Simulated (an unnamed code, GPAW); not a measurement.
**Energy-loss spectra of PbI2 (model structure) at finite momentum**

What would EELS show for PbI2 (model structure) at finite q? The structure is a model built here, which may or may not match a known phase. The cell is first relaxed with the unnamed code.

Method: DFT, revPBE, plane-wave PAW (GPAW data sets), scalar-relativistic, RPA, finite momentum transfer, in GPAW 26.7.0.

## 1. The structure

The cell holds 3 atoms: 1 Pb and 2 I. Its edges and angles: a = 4.373 Å, b = 4.373 Å, c = 30.989 Å, α = 90.0°, β = 90.0°, γ = 120.0°. All Ge replaced by Pb in a single layer of GeI2. Vacuum lies along c. The height across the vacuum is the one that the program set for its solve, not the one typed.

## 2. Relaxation

The structure was built or cut out here, so it is relaxed before any spectrum is computed.

This step: DFT, revPBE, plane-wave PAW, default files, scalar-relativistic, relaxation (unnamed code).

Contents of input.yaml:

```yaml
crystal:
  lattice:
    - [4.3728191019, 0.0, 0.0]
    - [-2.1864095509, 3.7869724284, 0.0]
    - [0.0, 0.0, 19.395]
  atoms:
    - { symbol: Pb, position: [0.3333333333, 0.6666666667, 0.5] }
    - { symbol: I, position: [0.0, 0.0, 0.59266836] }
    - { symbol: I, position: [0.6666666667, 0.3333333333, 0.40733164] }
  periodic: [true, true, false]
kpoints:
  mp_grid: { grid: [6, 6, 1] }
scf:
  occupations: { method: fermi_dirac, width: 0.05 }
hamiltonian:
  xc: revpbe
output:
  forces: true
  stress: true
relax:
  f_tol: 0.02
  max_steps: 50
  cell: {}
```

Started as:

```console
> dft run input.yaml --threads 1 --pin off --max-ram 4096MiB --backend cpu --events-out ev --progress --plain --runs-dir out
```

Numbers of over 12 decimals in the logs are rounded to 6 here.

Log:

```text
[...]
F+E_penalty+E_count = -26958.27822168 eV   max|allowed force component| = 1.331e-2 eV/Å   (the final SCF, on the basis selected at the relaxed cell)
  cell:  # Å, volume = 609.1044 Å³
    - [4.764039, -3.145023821208503e-11, 0]
    - [-2.382019, 4.125779, 0]
    - [0, 0, 30.9892113688]
  atoms:
    - { symbol: Pb, position: [0.333333, 0.666667, 0.312931] }
    - { symbol: I, position: [-2.3343429780430346e-19, 2.334342977989656e-19, 0.372471] }
    - { symbol: I, position: [0.666667, 0.333333, 0.253392] }
[key lines of the parts left out:]
SCF converged after 10 iterations
Free energy (F): -26958.278222 eV
Fermi energy:    -5.145713 eV
P = ½ c Tr σ = 0.0297 N/m
```

Elapsed: 32 s, on 1 thread of Arm Neoverse V2, shared host; peak memory 0.65 GiB.

With the open boundary the program solves in a cell lengthened to 31.0 Å along the normal; volumes below are of that cell.

Relaxation path:

```
step  energy less that of the first step (eV)  largest force component (eV/Å)  volume (Å³)
   1                                   0.0000                          1.1413       513.17
   2                                  -0.3249                          0.1302       527.47
   3                                  -0.3891                          0.0001       550.91
   4                                  -0.4388                          0.0599       594.00
   5                                  -0.4424                          0.0134       609.10
  6*                                  -0.4450                          0.0133       609.10
```

Relaxation steps marked * repeat the geometry before them on a plane-wave basis chosen anew for their cell, so energy and pressure can jump there.

The run keeps the 12 symmetry operations that it works with, so distortions that break them were not tested.

```
cell as run  before  after  change
      a (Å)   4.373  4.764  +8.9 %
      b (Å)   4.373  4.764  +8.9 %
```

The atoms that moved most (Å, along periodic axes as changes of fractional coordinates times the final cell, across vacuum about the mean position):

```
atom     dx     dy      dz  length
  I3  0.000  0.000  -0.048   0.048
  I2  0.000  0.000   0.048   0.048
```

The relaxed structure:

```cif
data_structure
_symmetry_space_group_name_H-M 'P 1'
_symmetry_Int_Tables_number 1
_cell_length_a 4.7640
_cell_length_b 4.7640
_cell_length_c 30.9892
_cell_angle_alpha 90.000
_cell_angle_beta 90.000
_cell_angle_gamma 120.000
_cell_volume 609.10
loop_
_atom_site_label
_atom_site_type_symbol
_atom_site_fract_x
_atom_site_fract_y
_atom_site_fract_z
_atom_site_occupancy
Pb1 Pb 0.33333 0.66667 0.31293 1
I2 I 0.00000 0.00000 0.37247 1
I3 I 0.66667 0.33333 0.25339 1
```

The relaxation ends with a largest force component of 0.013 eV/Å.

## 3. Ground state

The self-consistent density comes first; it also tells whether there is a gap, which decides the occupations and the need for a Drude term.

This step: DFT, revPBE, plane-wave PAW (GPAW data sets), scalar-relativistic, ground state (GPAW 26.7.0).

The cell differs from the one that the last finished run ended in (c 30.989 → 19.395 Å).

Contents of gs.py:

```python
from ase import Atoms
from ase.dft.bandgap import bandgap
from gpaw import GPAW, PW, FermiDirac

atoms = Atoms(['Pb', 'I', 'I'],
              cell=[[4.764038769715, -0.000000000029, 0.000000000000],
                    [-2.382019384832, 4.125778599202, 0.000000000000],
                    [0.000000000000, 0.000000000000, 19.395000000000]],
              scaled_positions=[[0.333333333333, 0.666666666667, 0.500000000000],
                                [1.000000000000, 0.000000000000, 0.595131607500],
                                [0.666666666667, 0.333333333333, 0.404868392500]],
              pbc=[True, True, False])
atoms.calc = GPAW(mode=PW(450), xc='revPBE', kpts={'size': (6, 6, 1), 'gamma': True},
                  occupations=FermiDirac(0.05), maxiter=150, txt='gs.txt')
print('energy (eV)', atoms.get_potential_energy())
print('Fermi level (eV)', atoms.calc.get_fermi_level())
print('valence electrons', atoms.calc.get_number_of_electrons())
print('gap (eV)', bandgap(atoms.calc, output=None)[0])
print('direct gap (eV)', bandgap(atoms.calc, direct=True, output=None)[0])
atoms.calc.write('gs.gpw')
```

Started as:

```console
> OMP_NUM_THREADS=1 python gs.py
```

Log:

```text
__  _  _
 | _ |_)|_||  |
 |__||  | ||/\| - 26.7.0

Versions:
  Python: 3.12.14
  ASE:    3.29.0
  Numpy:  2.5.5
  Scipy:  1.18.1
  Libxc:  7.0.0

Input parameters:
  mode=PW(ecut=450.000000),
  kpts=MonkhorstPack(size=(6, 6, 1), gamma=True),
  maxiter=150,
  occupations=Occupations(name='fermi-dirac', width=0.05, fixmagmom=False),
  xc=XC(name='revPBE')

Diagonalizing LCAO Hamiltonian
Converting LCAO to pw mode

[...]
|         15 |        -0.126 |     0.000 |
|         16 |        -0.126 |     0.000 |

Gap: 2.569 eV
Transition (v -> c):
  (s=0, k=2, n=13, [0.33, -0.17, 0.00]) -> (s=0, k=0, n=14, [0.00, 0.00, 0.00])
Direct/indirect transitions are different
Direct gap: 2.898 eV
Transition at: (s=0, k=0, n=13, [0.00, 0.00, 0.00])
vacuum-level: 2.923  # V

--- standard output ---
energy (eV) -8.147784
Fermi level (eV) -2.045798
valence electrons 28.0
gap (eV) 2.569207
direct gap (eV) 2.898073
[key lines of the parts left out:]
Converged in 9 steps
Free energy:      -8.147784
dipole moment: (-12.346776, -19.780404, 0.000183)  # |e|*Ang
```

Numbers from this step:

```
energy                 : -8.148 eV
Fermi energy           : -2.046 eV
gap on the k-mesh      : 2.569 eV
direct gap on the mesh : 2.898 eV
electrons              : 28
```

There is a gap, 2.57 eV on this mesh (points off the mesh can give less).

## 4. Bands for the response

At the fixed density, many empty bands are solved on the mesh of the response, since the spectrum sums over them.

This step: DFT, revPBE, plane-wave PAW (GPAW data sets), scalar-relativistic, bands at fixed density (GPAW 26.7.0).

Contents of nscf.py:

```python
from ase.dft.bandgap import bandgap
from gpaw import GPAW, FermiDirac

calc = GPAW('gs.gpw').fixed_density(kpts={'size': (16, 16, 1), 'gamma': True}, nbands=72, convergence={'bands': 66},
                                    occupations=FermiDirac(0.001), txt='nscf.txt')
print('gap (eV)', bandgap(calc, output=None)[0])
print('direct gap (eV)', bandgap(calc, direct=True, output=None)[0])
print('top band over the Fermi level (eV)', min(calc.get_eigenvalues(kpt=k)[65] for k in range(len(calc.get_ibz_k_points()))) - calc.get_fermi_level())
calc.write('full.gpw', mode='all')
```

Started as:

```console
> OMP_NUM_THREADS=1 python nscf.py
```

Log:

```text
Diagonalizing LCAO Hamiltonian
Converting LCAO to pw mode
convergence criteria:
- Maximum integral of absolute [eigenst]ate change: 4e-08 eV^2 / valence electron
maximum number of iterations: 150

SCF iterations
|iter     |      energy | eigst |  dens |
|iter:   1||             | +3.66 |       |
|iter:   2||             | +2.27 |       |
|iter:   3||             | +1.43 |       |
[...]
|iter:  26||             | -6.95 |       |
|iter:  27||             | -7.18 |       |
|iter:  28||             | -7.44c|       |
SCF steps: 28
  __  _  _
 | _ |_)|_||  |
 |__||  | ||/\| - 26.7.0

Versions:
  Python: 3.12.14
  ASE:    3.29.0
  Numpy:  2.5.5
  Scipy:  1.18.1
  Libxc:  7.0.0

Input parameters:
  mode=PW(ecut=450.000000),
  convergence={'bands': 66},
  gpts=array([24, 24, 96]),
  kpts=MonkhorstPack(size=(16, 16, 1), gamma=True),
  maxiter=150,
  nbands=72,
  occupations=Occupations(name='fermi-dirac', width=0.001, fixmagmom=False),
  parallel={},
  xc=XC(name='revPBE')

--- standard output ---
gap (eV) 2.560069
direct gap (eV) 2.882343
top band over the Fermi level (eV) 16.354642
```

This step gave:

| Property | Result |
| --- | --- |
| gap on the k-mesh | 2.560 eV |
| direct gap on the mesh | 2.882 eV |

## 5. Loss at finite momentum

The inverse dielectric function at finite momentum is what electrons and inelastic X-rays measure.

This step: DFT, revPBE, plane-wave PAW (GPAW data sets), scalar-relativistic, RPA, finite momentum transfer (GPAW 26.7.0).

Contents of eels.py:

```python
import numpy as np
from gpaw.response.df import DielectricFunction

df = DielectricFunction('full.gpw', frequencies={'type': 'nonlinear', 'domega0': 0.03, 'omega2': 8},
                        ecut=50,
                        eta=0.15,
                        nbands=66,
                        truncation='2D',
                        txt='df.txt')
for i, q_c in enumerate([[0.0625000000, 0.0625000000, 0.0000000000], [0.1250000000, 0.1250000000, 0.0000000000], [0.1875000000, 0.1875000000, 0.0000000000], [0.3750000000, 0.3750000000, 0.0000000000], [0.5000000000, 0.5000000000, 0.0000000000]]):
    df.get_eels_spectrum(xc='RPA', q_c=np.array(q_c), filename=f'eels_{i}.csv')
```

Started as:

```console
> OMP_NUM_THREADS=1 python eels.py
```

Log:

```text
Using integrator: PointIntegrator
NonLinearFrequencyDescriptor(from 0.000 to 35.271 eV, 417 points)
Nonperiodic BCs:  [False False  True]
Using integrator: PointIntegrator
NonLinearFrequencyDescriptor(from 0.000 to 35.271 eV, 417 points)
Nonperiodic BCs:  [False False  True]

Calculating chi0 body with:
    Ground state adapter containing:
    Number of spins: 1
    Number of kpoints: 256
    Number of irreducible kpoints: 30
    Number of completely occupied states: 14
    Number of partially occupied states: 14

    Linear response parametrization:
    q_c: [0.0625, 0.0625, 0.0]
    Number of frequency points: 417
    Planewave cutoff: 50.0
    Number of bands: 66
    Number of planewaves: 311
    Broadening (eta): 0.15

Integrating chi0 body.

Symmetries of q_c:
    Direct symmetries (Uq -> q): 1
    Indirect symmetries (TUq -> q): 1
In total 2 allowed symmetries.

136 groups of equivalent kpoints. 46.875% reduction.

Integral kind: spectral function
```

This step gave:

- centre of weight of the strongest loss peak in the window: 5.854 eV

The loss function −Im 1/ε(q,E) has structure finer than the step of the table below, so its rows give means over 1 eV, whole bins alone (the curve runs from 0 to 16.3 eV). Peaks (eV: height): q = 0.16 Å⁻¹ 5.9: 2.41, 12.1: 0.815; q = 0.33 Å⁻¹ 6.0: 1.06, 12.4: 0.569; q = 0.49 Å⁻¹ 6.1: 0.606, 12.4: 0.397; q = 0.99 Å⁻¹ 7.2: 0.200, 12.3: 0.246; q = 1.32 Å⁻¹ 5.0: 0.0502, 7.3: 0.0850, 12.3: 0.180.

The momentum lies along (0.50, 0.87, 0.00); shown as far as the bands summed reach, 16 eV; for a sheet the height is as the program scales it. Loss function −Im 1/ε(q,E) against energy loss; means over each step:

```
energy loss (eV)  q = 0.16 Å⁻¹  q = 0.33 Å⁻¹  q = 0.49 Å⁻¹  q = 0.99 Å⁻¹  q = 1.32 Å⁻¹
               1       0.00349       0.00188       0.00130        5.5e-4        4.0e-4
               2       0.00888       0.00458       0.00312       0.00129        9.9e-4
               3        0.0351        0.0145       0.00891       0.00344       0.00357
               4         0.144        0.0579        0.0374        0.0193        0.0236
               5         0.350         0.148         0.106        0.0446        0.0390
               6          1.35         0.723         0.437        0.0589        0.0212
               7         0.368         0.317         0.258         0.143        0.0565
               8         0.433         0.257         0.199         0.108        0.0567
               9         0.552         0.338         0.231         0.118        0.0669
              10         0.531         0.375         0.283         0.126        0.0742
              11         0.499         0.366         0.269         0.138        0.0856
              12         0.664         0.451         0.331         0.216         0.159
              13         0.538         0.516         0.384         0.224         0.162
              14         0.351         0.405         0.374         0.201         0.150
              15         0.300         0.355         0.361         0.225         0.169
```

## 6. Summary of results

```json
{"centre of weight of the strongest loss peak in the window (loss at finite momentum, q = 0.17 per Å)": "5.85 eV"}
```

In words: At q = 0.16 Å⁻¹ the loss function has distinct maxima near 5.9 eV, 9.2 eV and 12.1 eV. Heights and fine structure depend on the k-mesh and the broadening typed. Spin-orbit coupling is left out although heavy atoms are present. The window ends at 16 eV, and stronger loss can lie above it. Excitons are missing, and the revPBE gap sets the onset of loss too low as a rule.

[Machine, clock and banner lines and Python warnings are left out of the logs.]

[Logs are printed without paths, hosts, clocks, repeated set-up lines and the standing remarks that a program may print on its own settings, such as how far it seeks lower states.]

[Hosts, paths, dates, database ids (printed as entryN), source tags and the programs' standing remarks are cut or masked in the printed files.]
